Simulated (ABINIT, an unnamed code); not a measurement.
An input for ABINIT 10.8.3.22 (patched build) (KMgH3 (Pm-3m)):

```
acell 3*1.0 Angstrom
rprim 
  4.025000000000 0.000000000000 0.000000000000
  0.000000000000 4.025000000000 0.000000000000
  0.000000000000 0.000000000000 4.025000000000
ntypat 3
znucl 19 12 1
natom 5
typat 1 2 3 3 3
xred 
  0.000000000000 0.000000000000 0.000000000000
  0.500000000000 0.500000000000 0.500000000000
  0.000000000000 0.500000000000 0.500000000000
  0.500000000000 0.000000000000 0.500000000000
  0.500000000000 0.500000000000 0.000000000000
pp_dirpath "pseudos"
pseudos "K.upf, Mg.upf, H.upf"
ecut 38
ngkpt 2 2 2
nshiftk 1
shiftk 0 0 0
kptopt 1
chksymbreak 0
istwfk *1
occopt 1
irdwfk 1
optdriver 4
nband 116
gwcalctyp 0
ecutsigx 38
symsigma 1
nkptgw 3
kptgw 
  0.5000000000 0.0000000000 0.0000000000
  0.5000000000 0.5000000000 0.5000000000
  0.0000000000 0.0000000000 0.0000000000
bdgw 
  10 13
  9 15
  10 14
ecuteps 6.5
irdscr 1
ppmodel 1
indata_prefix "in"
outdata_prefix "out"
tmpdata_prefix "tmp"
```

```sh
abinit run.abi > log
```

Question: Estimate wall time and host memory on 1 MPI rank of Arm Neoverse V1, shared host.

It took 55 s; on shared hardware allow 28 s to 1.8 min. Peak host memory was 0.34 GiB.

[Paths, hosts, dates, memory and timing lines, banners, echoed tables and standing remarks are left out of the program output.]

[Logs are printed without paths, hosts, clocks, repeated set-up lines and the standing remarks that a program may print on its own settings, such as how far it seeks lower states.]

[Runs of the session that timed out or met a known fault of the program may be left out.]

[Hosts, paths, dates, database ids (printed as entryN), source tags and the programs' standing remarks are cut or masked in the printed files.]

[G0W0 gaps are taken among the corrected bands and points alone; a level outside them can change the order at an edge.]

[Where the unnamed code stands beside ABINIT at settings called matched, ABINIT's density can come from a denser mesh and the files from another edition; pairs whose starting gaps differed by over 0.03 eV were left out, so agreement reads better than it is.]
